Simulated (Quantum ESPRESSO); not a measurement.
# The (001) face of hcp Sc (6-atom slab): surface electronic structure

Wanted: the bands by layer, the work function or ionisation potential, and valence spectra of the (001) face of hcp Sc (6-atom slab).

Program: Quantum ESPRESSO 7.5. Level of theory: DFT, PBEsol, plane waves, ultrasoft GBRV pseudopotentials, scalar-relativistic. Results are calculated unless marked as measured.

Most raw output is cut from this account.

### Step 1. Starting point

Symmetry: P6_3/mmc, No. 194, hexagonal system. The conventional cell has a = 3.309 Å, b = 3.309 Å, c = 5.273 Å, α = 90.00°, β = 90.00°, γ = 120.00°. Sc has 12 Sc at 3.26 to 3.31 Å nearest.

### Step 2. The crystal that the slab is cut from

The crystal itself, as given and without relaxation, is the reference for what the surface changes.

scf.in

```
&control
  calculation = 'scf'
  prefix = 'pes'
  outdir = './tmp'
  pseudo_dir = './pp'
  tprnfor = .true.
  tstress = .true.
/
&system
  ibrav = 0
  nat = 2
  ntyp = 1
  ecutwfc = 40.0
  ecutrho = 200.0
  occupations = 'smearing'
  nbnd = 15
  smearing = 'fd'
  degauss = 0.00367
/
&electrons
  conv_thr = 1.2e-08
  mixing_beta = 0.5
  electron_maxstep = 120
/
ATOMIC_SPECIES
Sc 44.9559 sc_pbesol_v1.uspp.F.UPF
CELL_PARAMETERS angstrom
 3.309000000 0.000000000 0.000000000
 -1.654500000 2.865678061 0.000000000
 0.000000000 0.000000000 5.273300000
ATOMIC_POSITIONS crystal
Sc 0.666666667 0.333333333 0.750000000
Sc 0.333333333 0.666666667 0.250000000
K_POINTS automatic
12 12 4 0 0 0
```

Started as:

```sh
$ OMP_NUM_THREADS=1 mpirun -n 4 pw.x -nk 4 -in scf.in > scf.out
```

Wall time 4.3 s (4 MPI ranks of Intel Xeon Platinum 8375C at 2.90GHz (Ice Lake), shared host).

Numbers from this step:

```yaml
free_energy: -2564.4731 eV
fermi_energy: 8.970 eV
pressure: -3.104 GPa
```

At this lattice the functional leaves a pressure of -3.1 GPa, which narrows the bands against the functional's own equilibrium.

The run ends at a pressure of -3.10 GPa.

### Step 3. Relaxing the atoms

System of this step: Sc. The cell holds 6 atoms: 6 Sc. Its edges and angles: a = 3.309 Å, b = 3.309 Å, c = 29.183 Å, α = 90.0°, β = 90.0°, γ = 120.0°. It derives from Sc. How the cell was made: stoichiometric; both faces alike. Regions: L1, 1 atom (1 Sc); L2, 1 atom (1 Sc); L3, 1 atom (1 Sc); rest, 3 atoms (3 Sc). Vacuum lies along c.

Levels and vacuum steps follow bond lengths, so the atoms are relaxed first. 2 atoms are held to stand for the bulk.

relax.in

```
&control
  calculation = 'relax'
  prefix = 'pes'
  outdir = './tmp'
  pseudo_dir = './pp'
  tprnfor = .true.
  nstep = 45
  forc_conv_thr = 0.00117
/
&system
  ibrav = 0
  nat = 6
  ntyp = 1
  ecutwfc = 40.0
  ecutrho = 200.0
  occupations = 'smearing'
  nbnd = 41
  smearing = 'fd'
  degauss = 0.00367
/
&electrons
  conv_thr = 3.6e-08
  mixing_beta = 0.3
  electron_maxstep = 120
  mixing_mode = 'local-TF'
/
&ions
/
ATOMIC_SPECIES
Sc 44.9559 sc_pbesol_v1.uspp.F.UPF
CELL_PARAMETERS angstrom
 3.309000000 0.000000000 0.000000000
 -1.654500000 2.865678061 0.000000000
 0.000000000 0.000000000 29.183250000
ATOMIC_POSITIONS crystal
Sc 0.333333333 0.666666667 0.725870148
Sc 0.666666667 0.333333333 0.635522089
Sc 0.333333333 0.666666667 0.545174030 0 0 0
Sc 0.666666667 0.333333333 0.454825970 0 0 0
Sc 0.333333333 0.666666667 0.364477911
Sc 0.666666667 0.333333333 0.274129852
K_POINTS automatic
12 12 1 0 0 0
```

Started as:

```sh
$ OMP_NUM_THREADS=1 mpirun -n 4 pw.x -nk 4 -in relax.in > relax.out
```

The job ended after 9.6 min (4 MPI ranks; 38 min of CPU time).

Step by step:

```csv
step,energy less that of the first step (eV),largest force (eV/Å)
1,0.0000,0.3710
2,-0.0067,0.3618
3,-0.0135,0.3403
4,-0.0228,0.3128
5,-0.0348,0.2711
6,-0.0483,0.2036
7,-0.0589,0.1658
8,-0.0615,0.2124
9,-0.0655,0.2427
10,-0.0713,0.2537
11,-0.0811,0.2392
12,-0.0942,0.1617
13,-0.0991,0.2032
14,-0.0998,0.2002
```

The atoms that moved most (Å):

```csv
atom,dx,dy,dz,length
Sc1,0.000,0.000,-0.305,0.305
Sc6,0.000,0.000,0.305,0.305
Sc5,0.000,0.000,0.103,0.103
Sc2,0.000,0.000,-0.103,0.103
```

Numbers from this step:

```
free energy  : -7691.8454 eV
Fermi energy : 3.354 eV
```

The relaxation ends 17 meV an atom lower, with a reported largest force of 0.20 eV/Å.

### Step 4. Self-consistent run

The self-consistent run comes first.

scf.in

```
&control
  calculation = 'scf'
  prefix = 'pes'
  outdir = './tmp'
  pseudo_dir = './pp'
  tprnfor = .true.
/
&system
  ibrav = 0
  nat = 6
  ntyp = 1
  ecutwfc = 40.0
  ecutrho = 200.0
  occupations = 'smearing'
  nbnd = 43
  smearing = 'fd'
  degauss = 0.00367
/
&electrons
  conv_thr = 3.6e-08
  mixing_beta = 0.3
  electron_maxstep = 120
  mixing_mode = 'local-TF'
/
ATOMIC_SPECIES
Sc 44.9559 sc_pbesol_v1.uspp.F.UPF
CELL_PARAMETERS angstrom
 3.309000120 0.000000000 0.000000000
 -1.654500060 2.865676830 0.000000000
 0.000000000 0.000000000 29.183250050
ATOMIC_POSITIONS crystal
Sc 0.333333330 0.666666670 0.715433980
Sc 0.666666670 0.333333330 0.631987000
Sc 0.333333330 0.666666670 0.545174030
Sc 0.666666670 0.333333330 0.454825970
Sc 0.333333330 0.666666670 0.368013000
Sc 0.666666670 0.333333330 0.284566020
K_POINTS automatic
12 12 1 0 0 0
```

Started as:

```sh
$ OMP_NUM_THREADS=1 mpirun -n 4 pw.x -nk 4 -in scf.in > scf.out
```

Wall time 57 s (4 MPI ranks).

### Step 5. Planar potential and vacuum level

pp.x writes the bare plus Hartree potential and average.x takes its planar mean, whose flat part in the vacuum is the vacuum level.

pp.in

```
&inputpp
  prefix = 'pes'
  outdir = './tmp'
  filplot = 'v.dat'
  plot_num = 11
/
```

average.in

```
1
v.dat
1.0
400
3
3.779
```

Started as:

```sh
$ OMP_NUM_THREADS=1 pp.x -in pp.in > pp.out
$ OMP_NUM_THREADS=1 average.x < average.in > average.out
```

Wall time 2.5 s (1 MPI rank).

Numbers from this step:

| Item | Value |
| --- | --- |
| work function, upper face | 3.524 eV |
| work function, lower face | 3.524 eV |

The planar mean, electrostatic potential oscillates, so the rows of the table below give means over windows of 2.52 Å about each position, cut where the curve ends. Its maxima inside the range that stand out by 2 % of the span (Å: eV): 9.6: 0.187, 12.0: 0.461, 14.6: 0.878, 17.1: 0.461, 19.6: 0.187. Its minima: 8.3: -12.8, 10.7: -12.2, 13.3: -12.5, 15.9: -12.5, 18.5: -12.2, 20.9: -12.8.

From the Fermi level. Table of planar mean, electrostatic potential by z; means over each step:

```csv
z (Å),"planar mean, electrostatic potential (eV)"
1.26,3.52
3.78,3.51
6.30,1.94
8.82,-5.82
11.34,-5.29
13.86,-5.19
16.38,-5.44
18.90,-5.45
21.42,-5.25
23.94,3.32
26.46,3.52
28.98,3.52
```

### Step 6. Bands by layer

The bands are solved at chosen points on the fixed potential, and their plane-wave coefficients give each state's share by layer.

bands.in, as its differences from scf.in of step 4:

```diff
@@ -1,3 +1,3 @@
 &control
-  calculation = 'scf'
+  calculation = 'bands'
   prefix = 'pes'
@@ -5,3 +5,3 @@
   pseudo_dir = './pp'
-  tprnfor = .true.
+  verbosity = 'high'
 /
@@ -23,2 +23,3 @@
   mixing_mode = 'local-TF'
+  diago_full_acc = .true.
 /
@@ -37,3 +38,12 @@
 Sc 0.666666670 0.333333330 0.284566020
-K_POINTS automatic
-12 12 1 0 0 0
+K_POINTS crystal
+48
+ 0.33333333 0.33333333 0.00000000 1
+ 0.31666667 0.31666667 0.00000000 1
+ 0.30000000 0.30000000 0.00000000 1
+ 0.28333333 0.28333333 0.00000000 1
+ 0.26666667 0.26666667 0.00000000 1
+ 0.25000000 0.25000000 0.00000000 1
+ ! [... 40 more points ...]
+ 0.36666667 0.26666667 0.00000000 1
+ 0.35000000 0.30000000 0.00000000 1
```

Started as:

```sh
$ OMP_NUM_THREADS=1 mpirun -n 4 pw.x -nk 4 -in bands.in > bands.out
```

The job ended after 59 s (4 MPI ranks).

A(k,E), total over k along the path and E. Zero: Fermi level.

Ten even steps from '_' (0.0 eV⁻¹) to '@' (10.6 eV⁻¹), each cell a mean:
```
++****++++==----++++==========++++--::::::::::::::==++****++
##**++--::::==++==----::::::----==++++------------==++**####
++********##**++++==----------====++++**++==--------==++++++
######%%##**==::..................::--==++++++++++++++****##
@@%%**==--::::..____________________..::------------==##@@@@
::--==::::........______________......::::--======****++--::
____::::..............______............::::==++++==::..____
______::::..............................::--::....__________
________::........__............__......::::________________
__________::........__________........::..__________________
__________..::..........................____________________
____________........__________........______________________
______________......................________________________
________________..................__________________________
__________________..............____________________________
______________________......________________________________
____________________________________________________________
____________________________________________________________
____________________________________________________________
____________________________________________________________
____________________________________________________________
____________________________________________________________
```
Columns: k along the path (Å⁻¹) from 0 to 3.00; rows upwards: E (eV) from -7.7 to 1.08.

A(k,E), top over k along the path and E. Zero: Fermi level.

Values in eV⁻¹, 12 rows by 16 columns, each cell a mean:
```
1.84 1.09 0.57 0.71 1.10 0.91 0.66 0.76 1.08 0.95 0.63 0.77 0.97 1.13 1.53 1.89
1.21 1.62 1.61 1.37 1.06 1.01 1.01 1.01 1.02 1.13 1.26 0.95 0.67 0.75 0.99 1.14
1.09 0.84 0.67 0.41 0.17 0.12 0.13 0.12 0.13 0.25 0.51 0.66 0.60 0.69 1.02 1.12
0.14 0.39 0.40 0.32 0.26 0.14 0.10 0.12 0.20 0.30 0.40 0.64 0.92 0.80 0.35 0.13
0.04 0.07 0.33 0.34 0.27 0.24 0.24 0.24 0.25 0.31 0.39 0.30 0.11 0.08 0.05 0.04
0.02 0.02 0.09 0.33 0.32 0.29 0.26 0.28 0.31 0.35 0.25 0.05 0.03 0.03 0.02 0.02
0.01 0.01 0.02 0.12 0.33 0.34 0.31 0.32 0.36 0.25 0.05 0.02 0.02 0.01 0.01 0.01
0.01 0.01 0.01 0.02 0.13 0.29 0.33 0.31 0.22 0.05 0.01 0.01 0.01 0.01 0.01 0.01
0.01 0.01 0.01 0.01 0.02 0.07 0.12 0.10 0.03 0.01 0.01 0.01 0.01 0.01 0.01 0.01
0.00 0.00 0.01 0.01 0.01 0.01 0.02 0.02 0.01 0.01 0.01 0.01 0.01 0.01 0.00 0.00
0.00 0.00 0.00 0.00 0.01 0.01 0.01 0.01 0.01 0.01 0.00 0.00 0.00 0.00 0.00 0.00
0.00 0.00 0.00 0.00 0.00 0.01 0.01 0.01 0.01 0.00 0.00 0.00 0.00 0.00 0.00 0.00
```
Columns: k along the path (Å⁻¹) from 0 to 3.00; rows upwards: E (eV) from -7.7 to 1.08.

A(k,E), middle over k along the path and E. Zero: Fermi level.

Ten even steps from '0' (0.00 eV⁻¹) to '9' (1.87 eV⁻¹), each cell a mean:
```
555654334433433443333221246555
334222354333333334421111112433
455555533210001233455433334454
986654310000000001234455555679
986432210000000000123333335799
134211211000000011122234445531
002211111110001111111235543100
000221001111111110012232110000
000021100011111000022200000000
000011110000000001112000000000
000001111000000011120000000000
000000111110000111200000000000
000000011112121102000000000000
000000002100000120000000000000
000000000121112200000000000000
000000000001110000000000000000
000000000000000000000000000000
000000000000000000000000000000
000000000000000000000000000000
000000000000000000000000000000
000000000000000000000000000000
000000000000000000000000000000
```
Columns: k along the path (Å⁻¹) from 0 to 3.00; rows upwards: E (eV) from -7.7 to 1.08.

Peaks of A(k,E) at the labelled points: for each region the eleven nearest the zero at most, each over 6 % of that point's highest, and the highest may be left out; weight and spread sum the levels within three half widths or 0.3 eV, so near peaks share levels. Peaks of the spectral function, the first 40 of 42 rows:

```csv
point,weight on,E (eV),A (1/eV),weight near the peak,rms spread of levels (eV)
K,total,-0.48,13.72,9,0.112
K,total,-0.02,6.946,8,0.333
K,total,0.5,8.747,6,0.156
K,total,0.72,8.046,8,0.223
K,top,-0.66,1.955,1.049,0.093
K,top,0,1.033,0.947,0.328
K,top,0.52,2.976,2.243,0.188
K,middle,-0.44,3.043,2.165,0.212
K,middle,-0.04,1.328,1.698,0.26
K,middle,0.34,0.693,0.802,0.331
K,middle,0.94,1.271,0.717,0.101
Γ,total,-5,2.482,2,0.197
Γ,total,-4.62,2.568,2,0.197
Γ,total,-4,2.418,1,0
Γ,total,-3.22,2.36,1,0
Γ,total,-2.36,2.415,1,0
Γ,total,-1.82,2.396,1,0
Γ,total,0.06,4.693,2,0.003
Γ,total,0.66,3.679,2,0.136
Γ,top,-4.6,0.482,0.264,0.171
Γ,top,-4,0.619,0.266,0
Γ,top,-3.22,0.547,0.235,0
Γ,top,-2.38,0.413,0.172,0
Γ,top,0.06,2.018,0.922,0.003
Γ,middle,-5,0.62,0.3,0.093
Γ,middle,-4,0.545,0.243,0
Γ,middle,-3.22,0.222,0.085,0
Γ,middle,-2.36,0.365,0.147,0
Γ,middle,-1.82,0.524,0.229,0
Γ,middle,0.64,0.972,0.546,0.128
Γ,middle,0.9,0.792,0.859,0.283
M,total,-1.34,7.013,6,0.182
M,total,-0.3,6.201,5,0.185
M,total,-0.1,6.241,4,0.127
M,total,0.52,5.09,2,0.006
M,top,-1.32,1.474,0.947,0.13
M,top,-0.36,0.899,0.591,0.174
M,top,0.52,2.026,0.908,0.006
M,middle,-1.6,1.241,0.688,0.132
M,middle,-1.14,0.97,0.651,0.197
```

States with weight above 0.08 nearest the zero at K of the zone, within the window kept, -5.0 to 1.1 eV (levels that the program groups as degenerate share a row):

```csv
E (eV),"weight, total","weight, top","weight, middle"
-0.67,1.00,0.23,0.06
-0.65,1.00,0.26,0.00
-0.53,1.00,0.03,0.19
-0.45,2.00,0.21,0.38
-0.44,1.00,0.01,0.08
-0.41,1.00,0.01,0.68
-0.02,2.00,0.26,0.41
0.36,2.00,0.46,0.15
0.52,1.00,0.47,0.00
0.52,1.00,0.48,0.00
```

States with weight above 0.08 nearest the zero at Γ of the zone, within the window kept, -5.0 to 1.1 eV (levels that the program groups as degenerate share a row):

```csv
E (eV),"weight, total","weight, top","weight, middle"
-5.00,1.00,0.07,0.28
-4.61,1.00,0.20,0.02
-4.00,1.00,0.27,0.24
-3.22,1.00,0.23,0.09
-2.37,1.00,0.17,0.15
-1.82,1.00,0.07,0.23
0.05,1.00,0.46,0.00
0.05,1.00,0.47,0.00
0.63,1.00,0.03,0.37
0.91,1.00,0.11,0.18
```

States with weight above 0.08 nearest the zero at M of the zone, within the window kept, -5.0 to 1.1 eV (levels that the program groups as degenerate share a row):

```csv
E (eV),"weight, total","weight, top","weight, middle"
-1.33,1.00,0.31,0.05
-1.23,1.00,0.25,0.07
-1.11,1.00,0.06,0.30
-0.56,1.00,0.17,0.31
-0.36,1.00,0.25,0.03
-0.27,1.00,0.03,0.11
-0.07,1.00,0.10,0.43
-0.06,1.00,0.03,0.13
0.52,1.00,0.45,0.01
0.53,1.00,0.45,0.01
```

### Step 7. Other settings: self-consistent run

The geometry of step 4 again, with the cutoff, the density grid and the k-mesh changed.

This step: DFT, PBEsol, plane waves, ultrasoft GBRV pseudopotentials, scalar-relativistic; changed: ecutwfc = 60, K_POINTS = [8, 8, 1] (Quantum ESPRESSO 7.5).

Other settings are tried.

Changes to scf.in since step 4:

```diff
@@ -11,4 +11,4 @@
   ntyp = 1
-  ecutwfc = 40.0
-  ecutrho = 200.0
+  ecutwfc = 60.0
+  ecutrho = 300.0
   occupations = 'smearing'
@@ -38,2 +38,2 @@
 K_POINTS automatic
-12 12 1 0 0 0
+8 8 1 0 0 0
```

Started as:

```sh
$ OMP_NUM_THREADS=1 mpirun -n 4 pw.x -nk 4 -in scf.in > scf.out
```

It took 95 s on 4 MPI ranks; 6.3 min of CPU time.

Residual by cycle:

cycle, log10 residual and a bar from the least value:
```
        1        1.7 ##############################
        3        0.4 #########################
        5        0.6 ##########################
        7        0.4 #########################
        9        0.7 ##########################
       11        0.4 #########################
       14       -1.4 ###################
       16       -1.4 ##################
       18       -1.8 #################
       20       -4.8 ######
       22       -5.3 ####
       24       -6.4
```

The run finished with changed settings (ecutwfc = 60 and K_POINTS = [8, 8, 1]); it serves as a test.

### Step 8. Other settings: planar potential

pp.in is that of step 5.

average.in is that of step 5.

Started as:

```sh
$ OMP_NUM_THREADS=1 pp.x -in pp.in > pp.out
$ OMP_NUM_THREADS=1 average.x < average.in > average.out
```

Run time: 3.8 s. Hardware: 1 MPI rank.

The run finished with changed settings (ecutwfc = 60 and K_POINTS = [8, 8, 1]); it serves as a test.

### Step 9. Results

- work function: 3.52 eV
- states held at the top: 0.05 eV at Γ (46 % on each face); 0.05 eV at Γ (46 % on each face); 0.52 eV at M (45 % on each face); 0.52 eV at K (48 % on each face)

The Fermi level of the (001) face of hcp Sc (6-atom slab) lies 3.52 eV below the vacuum. 6 levels of weight over 0.3 between −3.0 and 1.1 eV at the labelled points keep to the outer layers (over 36 % in the top region, under 6 % in the middle), as surface states do (in so thin a slab a quantum-well level with a node in the middle can look the same); of these the nearest to the zero is at 0.05 eV (Γ). Small or evenly spaced maxima in the DOS and spectra can be ripples of the k-mesh or the slab's few quantum-well levels. The slab's own atoms span 12.6 Å, so bulk bands appear as a few quantum-well levels, and states of the two faces can mix.

[Logs are printed without paths, hosts, clocks, repeated set-up lines and the standing remarks that a program may print on its own settings, such as how far it seeks lower states.]

[Hosts, paths, dates, database ids (printed as entryN), source tags and the programs' standing remarks are cut or masked in the printed files.]

[Maps of the electrostatic potential energy from the unnamed code leave out the sawtooth potential of an applied field or a dipole correction, so their vacuum need not be flat; work functions include it.]
